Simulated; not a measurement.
# GaN (P6_3mc): C_N, q = +1, part 2 of 2

One charge state (+1) of a substitutional impurity in GaN (P6_3mc), run in a cell of 72 host atoms with 1 N taken out and 1 C put in.

Plane-wave PAW DFT, r2SCAN; relaxation and single points of a defect supercell at fixed charge in a uniform background.

So far: Set-up; Geometry, r2SCAN.

**2. Geometry, r2SCAN (continued)**

Level of this step: plane-wave PAW DFT, r2SCAN; relaxation of all atoms of a defect supercell at fixed charge in a uniform background; PAW set soft_1.

The steps of the relaxation:

```csv
step,energy less that of the first step (eV),largest force component (eV/Å)
1,0.0000,1.8282
2,-1.2507,1.0116
3,-1.3587,1.3604
4,-1.7861,0.2671
5,-1.8015,0.1903
6,-1.8109,0.0891
7,-1.8141,0.0690
8,-1.8158,0.0330
9,-1.8164,0.0446
10,-1.8165,0.0107
11,-1.8165,0.0105
```

The atoms that moved most (Å, from the sites as typed, ahead of the random displacement, the mean shift of all atoms taken out):

```csv
atom,dx,dy,dz,length
Ga34,-0.039,0.021,0.055,0.071
Ga58,-0.020,0.058,0.018,0.064
Ga26,-0.058,-0.013,0.021,0.063
N60,0.021,0.008,-0.038,0.044
N28,0.005,-0.022,-0.035,0.042
Ga33,0.030,-0.016,-0.023,0.041
C35,0.019,-0.013,-0.030,0.038
N3,-0.023,-0.023,-0.003,0.033
```

The largest force component ends at 0.0105 eV/Å, within the tolerance of 0.02 eV/Å. The energy fell by 1.82 eV, counted from the randomly displaced start.

Neighbours of C35 at the end:

```csv
atom,distance (Å)
Ga33,1.947
Ga26,1.964
Ga58,1.965
Ga34,2.038
N27,3.150
N59,3.150
N36,3.180
N28,3.187
N60,3.191
N11,3.201
N43,3.203
N3,3.213
N67,3.216
N64,3.218
N32,3.219
N40,3.239
```

**3. Levels and charges at this geometry**

The relaxed structure is kept and the sampling changed to a 2×2×2 shifted mesh. This run also reports how far each state near the gap is spread.

The sampling is now a 2×2×2 shifted mesh.

File qp1.point/input.yaml:

```yaml
crystal:
  checkpoint: "../qp1.relax.run"
  host: checkpoint
total_charge: 1
basis:
  ecutwfc: 500
  xc_grid: 2
hamiltonian:
  xc: r2scan
  pseudopotentials: { kind: paw, paw: { folder: soft_1 } }
kpoints:
  mp_grid: { grid: [2, 2, 2], shift: [0.5, 0.5, 0.5] }
scf:
  occupations: { method: fermi_dirac, width: 0.01 }
  max_iter: 80
output:
  forces: true
  eigenvalues: true
  charged_corrections:
    epsilon: [5.83, 5.83, 6.02]
    static_epsilon: [10.1, 10.1, 11.19]
    defect_position: [0.555556, 0.444444, 0.437947]
  eigenstates: { localisation: true }
  populations: true
  band_densities: [{ bands: [v1, v1] }, { bands: [c1, c1] }]
  write_density: true
  write_potential: true
  volumetric_format: npy
checkpoint:
  read: "../qp1.relax.run"
  write: "../qp1.point.run"
  compress: false
  write_wavefunctions: false
  write_every: 100000
```

Command:

```
> dft run input.yaml --threads 4 --pin off --max-ram 15073MiB --backend cpu --events-out ev --progress --plain --runs-dir out
```

Numbers of over 12 decimals in the logs are rounded to 6 here.

Output:

```text
[...]
crystal.checkpoint: the structure is that of <dir>, a `relax` run, at its step 11: its result, under r2scan at a charge of 1 e; 72 atoms read, 0 with a starting moment; crystal.structure_sha256 for this input is
[...]
Crystal: 72 atoms, lattice volume = 818.845 Å³
Basis set: ecut = 500 eV, 20899 PW (Γ), exchange–correlation on 144×144×160 points (8 copies of the dense FFT grid, shifted against one another)
Bands: 395, of which v1, the nominal top of the filled ones, is band 323 counted from 1 (322 counted from 0)
Symmetry: 1 space group operations
[...]
k-points: 4 of 8 (time reversal used)
[...]
SCF iter  13: F=-150222.358038 eV  HF=-150222.358038 eV  |F-HF|=6.03e-8  |Δ(HF+E_count)|=   3.08e-8  Δρ=1.90e-6  dr2=6.99e-8  dr2_τ=3.14e-9  ethr=1.55e-11  ⟨swp⟩=7.0  Hψ=9224  notcnv=0
SCF 1 converged in 13 iterations: F = -150222.358038 eV  dr2 = 6.99e-8
[...]
SCF converged after 13 iterations
Free energy (F): -150222.358038 eV
[...]
Internal energy: -150222.345699 eV  (E = F + TS)
E sigma→0 (E₀):  -150222.351868 eV
Entropy (-TS):   -0.012340 eV (-0.171 meV/atom)
Fermi energy:    9.436718 eV
[...]
--- Forces (eV/Å), atoms counted from 1 ---
  atom   1  Ga    -0.07584577     0.04848572    -0.10006181
  atom   2  Ga    -0.08512645     0.17737151    -0.00892627
  [... 8 atoms left out ...]
  atom  11  N     -0.25352867    -0.01671174     0.04631682
  [... 14 atoms left out ...]
  atom  26  Ga     0.60743956    -0.06465101     0.10390502
  atom  27  N     -0.12574910    -0.09986625     0.02694615
  [... 5 atoms left out ...]
  atom  33  Ga    -0.24778942     0.13470698     0.04982976
  atom  34  Ga     0.40292021    -0.21937947    -0.37650068
  atom  35  C     -0.47844104     0.29330295     0.05954131
  atom  36  N      0.04736407    -0.04996363    -0.11075493
  [... 6 atoms left out ...]
  atom  43  N     -0.10473785     0.20998240     0.05891304
  [... 14 atoms left out ...]
  atom  58  Ga     0.37247867    -0.51814055     0.09720013
  atom  59  N      0.00405226     0.17101936     0.06981550
  [... 13 atoms left out ...]
  max |Σ_I F_I| component: 8.85e-3 eV/Å
[...]
F Makov-Payne    = n/a  (the rows are of the electrons' constant alone; dft place-levels tells what screens the charge)
[...]
--- Band table (eV) ---
[...]
[... further k-points left out ...]
--- Löwdin populations: 72 sites ---
  site symbol       q [e]
     0     Ga     12.1316
     1     Ga     12.1352
  [... 8 atoms left out ...]
    10      N      5.7807
  [... 14 atoms left out ...]
    25     Ga     12.1906
    26      N      5.7781
  [... 5 atoms left out ...]
    32     Ga     12.2006
    33     Ga     12.1885
    34      C      4.7647
    35      N      5.7901
  [... 6 atoms left out ...]
    42      N      5.7809
  [... 14 atoms left out ...]
    57     Ga     12.1908
    58      N      5.7779
  [... 13 atoms left out ...]
  spilling = 0.001682 (of n_electrons = 646.000000)
--- Band densities, each state counted as filled ---
  window                                       electrons  max residual (eV)  cut levels
  bands: [v1, v1]                               2.000000             4.4e-9           0
  bands: [c1, c1]                               2.000000             3.9e-8           0
```

The job ended after 3.2 min (4 threads of Arm Neoverse V2, shared host; peak memory 7.2 GiB).

Reading the cycles: dr2 is the Hartree energy of the density residual (eV), the measure of convergence; HF is the Harris–Foulkes estimate of the energy, which meets the free energy F at convergence.

Under r2SCAN at a 2×2×2 shifted mesh the largest force component on this structure is 0.61 eV/Å, so it isn't at rest in these settings.

States next to the filling edge at the first k-point, on the run's own zero (eigenstates.tsv). The participation number counts the atoms that a state is spread over, of 72; bands count from 0.

```csv
spin,band,energy (eV),occupation,participation,largest share on,share
both,318,8.830,2.00,40.3,N44,0.04
both,319,8.930,2.00,43.5,N51,0.04
both,320,9.000,2.00,36.4,C35,0.08
both,321,9.041,2.00,26.1,C35,0.14
both,322,9.284,2.00,16.9,C35,0.19
both,323,9.452,0.36,11.0,C35,0.26
both,324,13.373,0.00,68.8,N24,0.02
both,325,14.139,0.00,60.0,N48,0.03
both,326,14.189,0.00,59.2,N39,0.03
both,327,14.403,0.00,69.3,Ga58,0.02
both,328,14.435,0.00,64.3,Ga5,0.03
```

Valence electrons by atom (Löwdin), nearest atoms first, with the excess over far atoms of the same element, which can also hold differences between inequivalent host sites (the log counts sites from 0):

```csv
atom,distance from the centre (Å),electrons,excess
C35,0.03,4.765,-
Ga58,1.96,12.191,0.052
Ga26,1.97,12.191,0.052
Ga33,1.97,12.201,0.062
Ga34,2.01,12.189,0.050
N59,3.17,5.778,-0.027
N27,3.17,5.778,-0.027
N11,3.18,5.781,-0.024
```

Electrostatic potential energy in the ac plane at fractional y = 0.444, through the centre, with atoms of Ga and N and C within 0.45 Å of it. With pseudopotentials it is smooth inside the atoms' cores, unlike the true potential.

Values in eV, 13 rows by 16 columns, each cell a mean:
```
  7   6   0 -31 -17   8   5   7 -24 -27   6   6   7 -12 -31  -4
 12  12   8  -9   1  12  12  11  -4  -6  11  12  12   3 -10   7
 10  11   5  23  12   7  12   6  16  19   5  12   9  10  23   6
  9  10   6  32  18   6  11   5  25  29   4  11   7  15  33   9
 12  12  10   6   7  12  12  11   6   6  11  12  12   8   5   9
  8   8  12  13  12   9   7  11  13  13  12   9  10  12  13  12
  4   3   5 -12  -3   6   3   7  -6  -9   7   4   7   0 -12   5
 11  11   2 -27 -13  11  11   9 -22 -26   6  11  11 -10 -28   0
 12  12   7   5   5  11  13  10   5   5   9  13  11   5   5   7
  9  10   7  39  24   5  12   4  30  36   5  11   7  20  39  11
 11  11   6  13   7   9  11   8  10  12   6  11  10   6  14   5
 12  12  12  11  12  12  12  12  11  11  12  12  12  12  11  12
  4   4  10   8  10   7   3   8  10   9   9   3   6  10   8  10
```
Columns run along a (9.5 Å; values clipped at the 3rd and 97th percentile), rows up along c (10.4 Å). Atoms in or near the plane, at fractional coordinates: Ga at (0.22, 0.25), N at (0.22, 0.44), Ga at (0.22, 0.75), N at (0.22, 0.94), Ga at (0.56, 0.25), C at (0.56, 0.44), Ga at (0.56, 0.75), N at (0.56, 0.94), Ga at (0.89, 0.25), N at (0.89, 0.44), Ga at (0.89, 0.75), N at (0.89, 0.94).

Valence density in the ac plane at fractional y = 0.444, through the centre, with atoms of Ga and N and C within 0.45 Å of it. It is the smooth field of the valence electrons, not physical close to the nuclei.

Ten steps, logarithmic in the rise over the least value, from '_' (0 e/Å³) to '@' (30 e/Å³), each cell a mean:
```
........--==++==::........--==++==::........--==++==::
..____..--++++==::..____..--++++==::..____..--++++==::
______..::====--..______..::====--..______..::====--..
________..::::::..________..::::::..________..::::::..
________::++++--..________::==++--..________::==++--..
..__....==@@@@##::..__....--%%@@##::..__....==%%@@##::
........--##%%++::........--##%%**::........--##%%**::
..........::::..............::--::............::::::..
__....______________....______________....____________
______________________________________________________
______________________________________________________
..........::::::............::::::............::::::..
........--==++==::........::------::........--==++==::
..____..--++++==::..____..::------::..____..--++++==::
______..::====--..______..::------..______..::====--..
________..::::::..________..::::::..________..::::::..
________::==++--..________::==++--..________::==++--..
..__....==%%@@##::..____..--%%@@##::..____..==%%@@##::
........--##%%**::........--##%%**::........--##%%**::
..........::--::............::--::............::--::..
__....______________....______________....____________
______________________________________________________
______________________________________________________
..........::::::............::::::............::::::..
```
Columns run along a (9.5 Å), rows up along c (10.4 Å). Atoms in or near the plane, at fractional coordinates: Ga at (0.22, 0.25), N at (0.22, 0.44), Ga at (0.22, 0.75), N at (0.22, 0.94), Ga at (0.56, 0.25), C at (0.56, 0.44), Ga at (0.56, 0.75), N at (0.56, 0.94), Ga at (0.89, 0.25), N at (0.89, 0.44), Ga at (0.89, 0.75), N at (0.89, 0.94).

From the caveats of place-levels on the r2SCAN run of this state at a 2×2×2 shifted mesh, each cut to its opening words:

- charge +1: it parts from the run at its places by a charge that spreads by about 3.4 Å along one vector (1.4 Å or more is wide), by its potential at epsilon [5.83, 5.83, [...]
- charge +1: the host's ions (past the first shell or, of a walk that freed a part, those that it held) aren't shown at rest: they stand up to 0.044 Å off their sites, 0.69 [...]

**4. Outcome**

```
charge                                                                 : +1
total moment                                                           : none, the run has no spin polarisation
energy over the lowest state of this charge, uncorrected               : 0.10 eV
energy gained in the first finished relaxation of this state as set up : 1.82 eV, from the randomly displaced start
largest displacement from the ideal sites                              : 0.07 Å
neighbours of C35                                                      : Ga 1.95, Ga 1.96, Ga 1.96, Ga 2.04, N 3.15, N 3.15, N 3.18, N 3.19, N 3.19, N 3.20, N 3.20 Å
move of C35 off its site                                               : 0.04 Å
states at the filling edge                                             : filled in part
```

At charge +1 the cell relaxes by 1.82 eV from its start (a figure that depends in part on that start) in its first finished relaxation; after the last one (r2SCAN) atoms stand up to 0.07 Å from the ideal sites. place-levels (r2SCAN) holds charge +1 at 2 μB (lowest) and 0 μB (0.06 eV over the lowest), and puts (+1/0) at -0.15 eV (with band filling) above the valence top, with a gap of 2.35 eV. Another run of this charge, with another spin or start, lies 0.10 eV lower under r2SCAN at a 2×2×2 shifted mesh, a margin that sampling or further relaxation can turn. The energy fell by 1.817 eV from the randomly displaced start; against the sites as typed, Ga34 ends farthest off, by 0.07 Å, once the mean shift is taken out. Under r2SCAN at a 2×2×2 shifted mesh, some levels at the filling edge are filled in part, under a smearing of 0.01 eV. Limits: r2SCAN makes the gap too small and tends to spread out bound carriers; force components of up to 0.61 eV/Å remain in a run at the final settings.

[Logs are printed without paths, hosts, clocks, repeated set-up lines and the standing remarks that a program may print on its own settings, such as how far it seeks lower states.]

[Hosts, paths, dates, database ids (printed as entryN), source tags and the programs' standing remarks are cut or masked in the printed files.]

[A defect's name tells the site on which it was built; relaxed atoms can leave that site.]

[For some hosts the program warned that the k-mesh of the response run may be too coarse for force constants and the static dielectric constant; such warnings are not shown here.]
